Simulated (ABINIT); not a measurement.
**HgS (Cinnabar): one start, several treatments of the self-energy**

How much does the gap of HgS (Cinnabar) depend on the approximation to the self-energy?

Program: ABINIT 10.8.3. Level of theory: PBE and many-body steps on it, plane waves. Results are calculated unless marked as measured.

### Step 1. The starting structure

It takes space group P3_221 (No. 154, trigonal). The conventional cell has a = 4.145 Å, b = 4.145 Å, c = 9.496 Å, α = 90.00°, β = 90.00°, γ = 120.00°. Hg has 2 S at 2.37 Å nearest. Nearest to S lie 2 Hg at 2.37 Å. Farther neighbours and most contacts between anions are not listed.

Structure file:

```cif
data_structure
_symmetry_space_group_name_H-M 'P 1'
_symmetry_Int_Tables_number 1
_cell_length_a 4.1450
_cell_length_b 4.1450
_cell_length_c 9.4960
_cell_angle_alpha 90.000
_cell_angle_beta 90.000
_cell_angle_gamma 120.000
_cell_volume 141.29
loop_
_atom_site_label
_atom_site_type_symbol
_atom_site_fract_x
_atom_site_fract_y
_atom_site_fract_z
_atom_site_occupancy
Hg1 Hg 0.71980 0.00000 0.66667 1
Hg2 Hg 0.00000 0.71980 0.33333 1
Hg3 Hg 0.28020 0.28020 0.00000 1
S4 S 0.48890 0.00000 0.16667 1
S5 S 0.00000 0.48890 0.83333 1
S6 S 0.51110 0.51110 0.50000 1
```

The cell and positions come from the Crystallography Open Database and are kept as given unless a step says otherwise. Spin-orbit coupling is left out unless a step names it.

### Step 2. Empty states on the mesh, 3×3×2 mesh, 348 bands

This step: ABINIT 10.8.3; DFT, PBE, plane waves, norm-conserving pseudopotentials.

The sums over transitions need many empty states on a uniform mesh; this step solves for them.

File run.abi:

```
acell 3*1.0 Angstrom
rprim 
  4.145000000008 -0.000000000002 0.000000000000
  -2.072500000002 3.589675298694 0.000000000000
  0.000000000000 0.000000000000 9.496000000000
ntypat 2
znucl 80 16
natom 6
typat 1 1 1 2 2 2
xred 
  0.719800000000 0.000000000000 0.666666666667
  0.000000000000 0.719800000000 0.333333333333
  0.280200000000 0.280200000000 0.000000000000
  0.488900000000 0.000000000000 0.166666666667
  0.000000000000 0.488900000000 0.833333333333
  0.511100000000 0.511100000000 0.500000000000
pp_dirpath "pseudos"
pseudos "Hg.upf, S.upf"
ecut 29
ngkpt 3 3 2
nshiftk 1
shiftk 0 0 0
kptopt 1
chksymbreak 0
irdden 1
istwfk *1
nband 348
prtvol 0
optdriver 6
gwr_task "HDIAGO"
paral_kgb 0
occopt 1
indata_prefix "in"
outdata_prefix "out"
tmpdata_prefix "tmp"
```

The run is started by

```bash
$ OMP_NUM_THREADS=1 mpirun -n 16 abinit run.abi > log
```

Log:

```text
.Version 10.8.3 of ABINIT. v10.8.2 released Aug 2026.

 Symmetries : space group P3_2 2 1 (#154); Bravais hP (primitive hexag.)
[... echo of the input left out ...]
== DATASET  1 ==================================================================
-   mpi_nproc: 16, omp_nthreads: 1 (-1 if OMP is not activated)

--- !DatasetInfo
iteration_state: {dtset: 1, }
dimensions: {natom: 6, nkpt: 6, mband: 348, nsppol: 1, nspinor: 1, nspden: 1, mpw: 7195, }
cutoff_energies: {ecut:  29.0, pawecutdg:  -1.0, }
[...]
Direct band gap semiconductor
 Fundamental gap:     1.441 (eV)
   VBM:     5.528 (eV) at k: [ 0.0000E+00,  0.0000E+00,  0.0000E+00]
   CBM:     6.969 (eV) at k: [ 0.0000E+00,  0.0000E+00,  0.0000E+00]
 Direct gap:         1.441 (eV) at k: [ 0.0000E+00,  0.0000E+00,  0.0000E+00]

== END DATASET(S) ==============================================================
================================================================================

 -outvars: echo values of variables after computation  --------
           etotal      0.0000000000E+00
            nband         348
             nkpt           6
          spgroup         154
 [... the other variables as echoed above ...]

 Calculation completed.
```

It took 2.4 min on 16 MPI ranks of Arm Neoverse V1, shared host; peak memory 31 GiB.

This step gave:

```
gap                                                           : 1.441 eV
k of the valence top                                          : 0, 0, 0
k of the conduction bottom                                    : 0, 0, 0
least direct gap                                              : 1.441 eV
k points computed                                             : 6
lowest point of the top converged band, above the valence top : 86.8611 eV
```

On this mesh the gap is 1.441 eV.

The density comes from a self-consistent run that is not shown.

### Step 3. Screening, 3×3×2 mesh, 340 bands, screening to 152.4 eV

The RPA dielectric matrix is built and inverted for each q.

This step: RPA screening on PBE, plane waves, norm-conserving pseudopotentials.

Changes to run.abi since step 2:

```diff
@@ -24,10 +24,11 @@
 chksymbreak 0
-irdden 1
 istwfk *1
-nband 348
-prtvol 0
-optdriver 6
-gwr_task "HDIAGO"
-paral_kgb 0
 occopt 1
+irdwfk 1
+optdriver 3
+nband 340
+ecuteps 5.6
+inclvkb 2
+awtr 1
+symchi 1
 indata_prefix "in"
```

Log:

```text
.Version 10.8.3 of ABINIT. v10.8.2 released Aug 2026.

 Symmetries : space group P3_2 2 1 (#154); Bravais hP (primitive hexag.)
[... echo of the input left out ...]
== DATASET  1 ==================================================================
-   mpi_nproc: 16, omp_nthreads: 1 (-1 if OMP is not activated)

--- !DatasetInfo
iteration_state: {dtset: 1, }
dimensions: {natom: 6, nkpt: 6, mband: 340, nsppol: 1, nspinor: 1, nspden: 1, mpw: 7195, }
cutoff_energies: {ecut:  29.0, pawecutdg:  -1.0, }
electrons: {nelect:   7.80000000E+01, charge:   0.00000000E+00, occopt:   1.00000000E+00, tsmear:   1.00000000E-02, }

 SCREENING: Calculation of the susceptibility and dielectric matrices

 Based on a program developped by R.W. Godby, V. Olevano, G. Onida, and L. Reining.
 Incorporated in ABINIT by V. Olevano, G.-M. Rignanese, and M. Torrent.
.Using double precision arithmetic ; gwpc =  8

[... cell and pseudopotentials left out ...]
--------------------------------------------------------------------------------

 ==== K-mesh for the wavefunctions ====
 Number of points in the irreducible wedge :     6
[... list of points left out ...]
 Together with  6 symmetry operations and time-reversal symmetry
 yields    18 points in the full Brillouin Zone.

 ==== Q-mesh for the screening function ====
 Number of points in the irreducible wedge :     6
[... list of points left out ...]
 Together with  6 symmetry operations and time-reversal symmetry
 yields    18 points in the full Brillouin Zone.

 setmesh: FFT mesh size selected  =    25x   25x   72
          total number of points  =        45000

 vcoul_init : cutoff-mode = AUXILIARY_FUNCTION
 q-points for optical limit:   1
     1)      0.000010    0.000020    0.000030

- screening: taking advantage of time-reversal symmetry
- Maximum band index for partially occupied states nbvw = 39
- Remaining bands to be divided among processors   nbcw = 301
- Number of bands treated by each node ~18

 Number of electrons calculated from density =   78.0000; Expected =   78.0000
 average of density, n =  0.081805
 r_s =    1.4290
 omega_plasma =   27.5895 [eV]

 calculating chi0 at frequencies [eV] :
  1    0.000000E+00    0.000000E+00
  2    0.000000E+00    2.758954E+01

--------------------------------------------------------------------------------
  q-point number  1        q = ( 0.000000, 0.000000, 0.000000) [r.l.u.]
--------------------------------------------------------------------------------
[... chi0 elements left out ...]
 For q-point:  0.000010 0.000020 0.000030
  dielectric constant =   8.5232
  dielectric constant without local fields =   9.9100

  Average fulfillment of the sum rule on Im[epsilon] for q-point    1 :     82.84  [%]
[... wings left out ...]
  q-point number  2        q = ( 0.333333, 0.000000, 0.000000) [r.l.u.]
--------------------------------------------------------------------------------
[... chi0 elements left out ...]
  Average fulfillment of the sum rule on Im[epsilon] for q-point    2 :     83.88  [%]

 [... 4 further q-points ...]
```

The job ended after 2.8 min (16 MPI ranks; peak memory 6.9 GiB; 44 min of CPU time).

Numbers from this step:

```yaml
eps_infinity_with_local_fields_on_this_mesh_along_the_program_s_q_direction: 8.523
the_same_without_local_fields: 9.91
plasma_frequency: 27.59 eV
plane_waves_in_the_screening_matrix: 589
```

Local fields lower ε∞ by 14 %. On a Γ-centred mesh this coarse the value itself is usually too large, while a short band sum pulls it down.

### Step 4. G0W0, Godby-Needs plasmon pole

The self-energy is evaluated for the states that the input lists, and the levels follow from it, in one-shot runs by the linearised quasiparticle equation.

This step: G0W0 on PBE, plane waves, norm-conserving pseudopotentials.

Changes to run.abi since step 3:

```diff
@@ -27,8 +27,15 @@
 irdwfk 1
-optdriver 3
+optdriver 4
 nband 340
+gwcalctyp 0
+ecutsigx 29
+symsigma 1
+nkptgw 1
+kptgw 
+  0.0000000000 0.0000000000 0.0000000000
+bdgw 
+  38 42
 ecuteps 5.6
-inclvkb 2
-awtr 1
-symchi 1
+irdscr 1
+ppmodel 1
 indata_prefix "in"
```

Log:

```text
.Version 10.8.3 of ABINIT. v10.8.2 released Aug 2026.

 Symmetries : space group P3_2 2 1 (#154); Bravais hP (primitive hexag.)
[... echo of the input left out ...]
== DATASET  1 ==================================================================
-   mpi_nproc: 16, omp_nthreads: 1 (-1 if OMP is not activated)

--- !DatasetInfo
iteration_state: {dtset: 1, }
dimensions: {natom: 6, nkpt: 6, mband: 340, nsppol: 1, nspinor: 1, nspden: 1, mpw: 7195, }
cutoff_energies: {ecut:  29.0, pawecutdg:  -1.0, }
electrons: {nelect:   7.80000000E+01, charge:   0.00000000E+00, occopt:   1.00000000E+00, tsmear:   1.00000000E-02, }

 SIGMA: Calculation of the GW corrections

 Based on a program developped by R.W. Godby, V. Olevano, G. Onida, and L. Reining.
 Incorporated in ABINIT by V. Olevano, G.-M. Rignanese, and M. Torrent.
.Using double precision arithmetic ; gwpc =  8

[... cell and pseudopotentials left out ...]
--------------------------------------------------------------------------------

 ==== K-mesh for the wavefunctions ====
 Number of points in the irreducible wedge :     6
[... list of points left out ...]
 Together with  6 symmetry operations and time-reversal symmetry
 yields    18 points in the full Brillouin Zone.

 ==== Q-mesh for screening function ====
 Number of points in the irreducible wedge :     6
[... list of points left out ...]
 Together with  6 symmetry operations and time-reversal symmetry
 yields    18 points in the full Brillouin Zone.

 vcoul_init : cutoff-mode = AUXILIARY_FUNCTION
 q-points for optical limit:   1
     1)      0.000010    0.000020    0.000030
 setmesh: FFT mesh size selected  =    36x   36x   90
          total number of points  =       116640

 Number of electrons calculated from density =   78.0000; Expected =   78.0000
 average of density, n =  0.081805
 r_s =    1.4290
 omega_plasma =   27.5895 [eV]

 === KS Band Gaps ===
  >>>> For spin  1
   Minimum direct gap =   1.4408 [eV], located at k-point      :   0.0000  0.0000  0.0000
   Fundamental gap    =   1.4408 [eV], Top of valence bands at :   0.0000  0.0000  0.0000
                                       Bottom of conduction at :   0.0000  0.0000  0.0000
 SIGMA fundamental parameters:
 PLASMON POLE MODEL  1
 number of plane-waves for SigmaX                 7195
 number of plane-waves for SigmaC and W            589
 number of plane-waves for wavefunctions          7195
 number of bands                                   340
 number of independent spin polarizations            1
 number of spinorial components                      1
 number of k-points in IBZ                           6
 number of q-points in IBZ                           6
 number of symmetry operations                       6
 number of k-points in BZ                           18
 number of q-points in BZ                           18
 number of frequencies for dSigma/dE                 9
 frequency step for dSigma/dE [eV]                0.25
 number of omega for Sigma on real axis              0
 max omega for Sigma on real axis  [eV]           0.00
 zcut for avoiding poles [eV]                     0.10

 EPSILON^-1 parameters (SCR file):
 dimension of the eps^-1 matrix on file            589
 dimension of the eps^-1 matrix used               589
 number of plane-waves for wavefunctions          7195
 number of bands                                   340
 number of q-points in IBZ                           6
 number of frequencies                               2
 number of real frequencies                          1
 number of imag frequencies                          1

 matrix elements of self-energy operator (all in [eV])

 Perturbative Calculation

--- !SelfEnergy_ee
iteration_state: {dtset: 1, }
kpoint     : [   0.000,    0.000,    0.000, ]
spin       : 1
KS_gap     :    1.441
QP_gap     :    2.306
Delta_QP_KS:    0.866
data: !SigmaeeData |
     Band     E0 <VxcDFT>   SigX SigC(E0)      Z dSigC/dE  Sig(E)    E-E0       E
       38   5.528 -14.925 -17.528   2.029   0.788  -0.269 -15.377  -0.451   5.077
       39   5.528 -14.925 -17.528   2.029   0.788  -0.269 -15.377  -0.451   5.077
       40   6.969 -14.971 -11.802  -2.655   0.805  -0.243 -14.557   0.414   7.383
       41   8.914 -11.785  -7.668  -3.708   0.817  -0.223 -11.451   0.335   9.248
       42   8.914 -11.785  -7.668  -3.708   0.817  -0.223 -11.451   0.335   9.248

== END DATASET(S) ==============================================================
================================================================================

 -outvars: echo values of variables after computation  --------
           etotal      0.0000000000E+00
            nband         340
             nkpt           6
          spgroup         154
 [... the other variables as echoed above ...]

 Calculation completed.
```

The job ended after 15 s (16 MPI ranks; peak memory 5 GiB).

This step gave:

```
G0W0 gap on the points computed              : 2.306 eV
starting gap on the mesh                     : 1.441 eV
k of the valence top                         : 0, 0, 0
k of the conduction bottom                   : 0, 0, 0
Z at the valence top                         : 0.788
Z at the conduction bottom                   : 0.805
least direct G0W0 gap on the computed points : 2.306 eV
```

The gap on the mesh goes from 1.44 eV to 2.31 eV, a correction of +0.87 eV.

### Step 5. G0W0, Hybertsen-Louie plasmon pole

Changes to run.abi since step 4:

```diff
@@ -39,3 +39,3 @@
 irdscr 1
-ppmodel 1
+ppmodel 2
 indata_prefix "in"
```

Log:

```text
.Version 10.8.3 of ABINIT. v10.8.2 released Aug 2026.

 Symmetries : space group P3_2 2 1 (#154); Bravais hP (primitive hexag.)
[... echo of the input left out ...]
== DATASET  1 ==================================================================
-   mpi_nproc: 16, omp_nthreads: 1 (-1 if OMP is not activated)

--- !DatasetInfo
iteration_state: {dtset: 1, }
dimensions: {natom: 6, nkpt: 6, mband: 340, nsppol: 1, nspinor: 1, nspden: 1, mpw: 7195, }
cutoff_energies: {ecut:  29.0, pawecutdg:  -1.0, }
electrons: {nelect:   7.80000000E+01, charge:   0.00000000E+00, occopt:   1.00000000E+00, tsmear:   1.00000000E-02, }

 SIGMA: Calculation of the GW corrections

 Based on a program developped by R.W. Godby, V. Olevano, G. Onida, and L. Reining.
 Incorporated in ABINIT by V. Olevano, G.-M. Rignanese, and M. Torrent.
.Using double precision arithmetic ; gwpc =  8

[... cell and pseudopotentials left out ...]
--------------------------------------------------------------------------------

 ==== K-mesh for the wavefunctions ====
 Number of points in the irreducible wedge :     6
[... list of points left out ...]
 Together with  6 symmetry operations and time-reversal symmetry
 yields    18 points in the full Brillouin Zone.

 ==== Q-mesh for screening function ====
 Number of points in the irreducible wedge :     6
[... list of points left out ...]
 Together with  6 symmetry operations and time-reversal symmetry
 yields    18 points in the full Brillouin Zone.

 vcoul_init : cutoff-mode = AUXILIARY_FUNCTION
 q-points for optical limit:   1
     1)      0.000010    0.000020    0.000030
 setmesh: FFT mesh size selected  =    36x   36x   90
          total number of points  =       116640

 Number of electrons calculated from density =   78.0000; Expected =   78.0000
[...]
number of q-points in IBZ                           6
 number of symmetry operations                       6
 number of k-points in BZ                           18
 number of q-points in BZ                           18
 number of frequencies for dSigma/dE                 9
 frequency step for dSigma/dE [eV]                0.25
 number of omega for Sigma on real axis              0
 max omega for Sigma on real axis  [eV]           0.00
 zcut for avoiding poles [eV]                     0.10

 EPSILON^-1 parameters (SCR file):
 dimension of the eps^-1 matrix on file            589
 dimension of the eps^-1 matrix used               589
 number of plane-waves for wavefunctions          7195
 number of bands                                   340
 number of q-points in IBZ                           6
 number of frequencies                               2
 number of real frequencies                          1
 number of imag frequencies                          1

 matrix elements of self-energy operator (all in [eV])

 Perturbative Calculation

--- !SelfEnergy_ee
iteration_state: {dtset: 1, }
kpoint     : [   0.000,    0.000,    0.000, ]
spin       : 1
KS_gap     :    1.441
QP_gap     :    2.405
Delta_QP_KS:    0.964
data: !SigmaeeData |
     Band     E0 <VxcDFT>   SigX SigC(E0)      Z dSigC/dE  Sig(E)    E-E0       E
       38   5.528 -14.925 -17.528   1.689   0.845  -0.184 -15.697  -0.771   4.757
       39   5.528 -14.925 -17.528   1.689   0.845  -0.184 -15.697  -0.771   4.757
       40   6.969 -14.971 -11.802  -2.943   0.854  -0.171 -14.778   0.193   7.162
       41   8.914 -11.785  -7.668  -4.060   0.861  -0.162 -11.736   0.049   8.963
       42   8.914 -11.785  -7.668  -4.060   0.861  -0.162 -11.736   0.049   8.963

== END DATASET(S) ==============================================================
================================================================================

 -outvars: echo values of variables after computation  --------
           etotal      0.0000000000E+00
            nband         340
             nkpt           6
          spgroup         154
 [... the other variables as echoed above ...]

 Calculation completed.
```

Elapsed: 15 s, on 16 MPI ranks; peak memory 4.6 GiB; 4 min of CPU time.

Numbers from this step:

```
G0W0 gap on the points computed              : 2.405 eV
starting gap on the mesh                     : 1.441 eV
k of the valence top                         : 0, 0, 0
k of the conduction bottom                   : 0, 0, 0
Z at the valence top                         : 0.845
Z at the conduction bottom                   : 0.854
least direct G0W0 gap on the computed points : 2.405 eV
```

Against G0W0 in ABINIT (3×3×2 mesh, 340 bands, screening to 152.4 eV, Godby-Needs plasmon pole), the gap moves by +0.099 eV.

### Step 6. G0W0, von der Linden-Horsch plasmon pole

Changes to run.abi since step 5:

```diff
@@ -39,3 +39,3 @@
 irdscr 1
-ppmodel 2
+ppmodel 3
 indata_prefix "in"
```

Log:

```text
.Version 10.8.3 of ABINIT. v10.8.2 released Aug 2026.

 Symmetries : space group P3_2 2 1 (#154); Bravais hP (primitive hexag.)
[... echo of the input left out ...]
== DATASET  1 ==================================================================
-   mpi_nproc: 16, omp_nthreads: 1 (-1 if OMP is not activated)

--- !DatasetInfo
iteration_state: {dtset: 1, }
dimensions: {natom: 6, nkpt: 6, mband: 340, nsppol: 1, nspinor: 1, nspden: 1, mpw: 7195, }
cutoff_energies: {ecut:  29.0, pawecutdg:  -1.0, }
[...]
40   6.969 -14.971 -11.802  -3.051   0.860  -0.163 -14.870   0.102   7.070
       41   8.914 -11.785  -7.668  -4.130   0.872  -0.147 -11.796  -0.011   8.902
       42   8.914 -11.785  -7.668  -4.130   0.872  -0.147 -11.796  -0.011   8.902

== END DATASET(S) ==============================================================
================================================================================

 -outvars: echo values of variables after computation  --------
           etotal      0.0000000000E+00
            nband         340
             nkpt           6
          spgroup         154
 [... the other variables as echoed above ...]

 Calculation completed.
```

Run time: 22 s. Hardware: 16 MPI ranks; peak memory 4 GiB.

This step gave:

```yaml
g0w0_gap_on_the_points_computed: 2.421 eV
starting_gap_on_the_mesh: 1.441 eV
k_of_the_valence_top: 0, 0, 0
k_of_the_conduction_bottom: 0, 0, 0
least_direct_g0w0_gap_on_the_computed_points: 2.421 eV
```

Against G0W0 in ABINIT (3×3×2 mesh, 340 bands, screening to 152.4 eV, Godby-Needs plasmon pole), the gap moves by +0.115 eV.

(Continued in part 2 of 2.)

[Paths, hosts, dates, memory and timing lines, banners, echoed tables and standing remarks are left out of the program output.]

[Logs are printed without paths, hosts, clocks, repeated set-up lines and the standing remarks that a program may print on its own settings, such as how far it seeks lower states.]

[Runs of the session that timed out or met a known fault of the program may be left out.]

[Hosts, paths, dates, database ids (printed as entryN), source tags and the programs' standing remarks are cut or masked in the printed files.]

[G0W0 gaps are taken among the corrected bands and points alone; a level outside them can change the order at an edge.]

[Where the unnamed code stands beside ABINIT at settings called matched, ABINIT's density can come from a denser mesh and the files from another edition; pairs whose starting gaps differed by over 0.03 eV were left out, so agreement reads better than it is.]
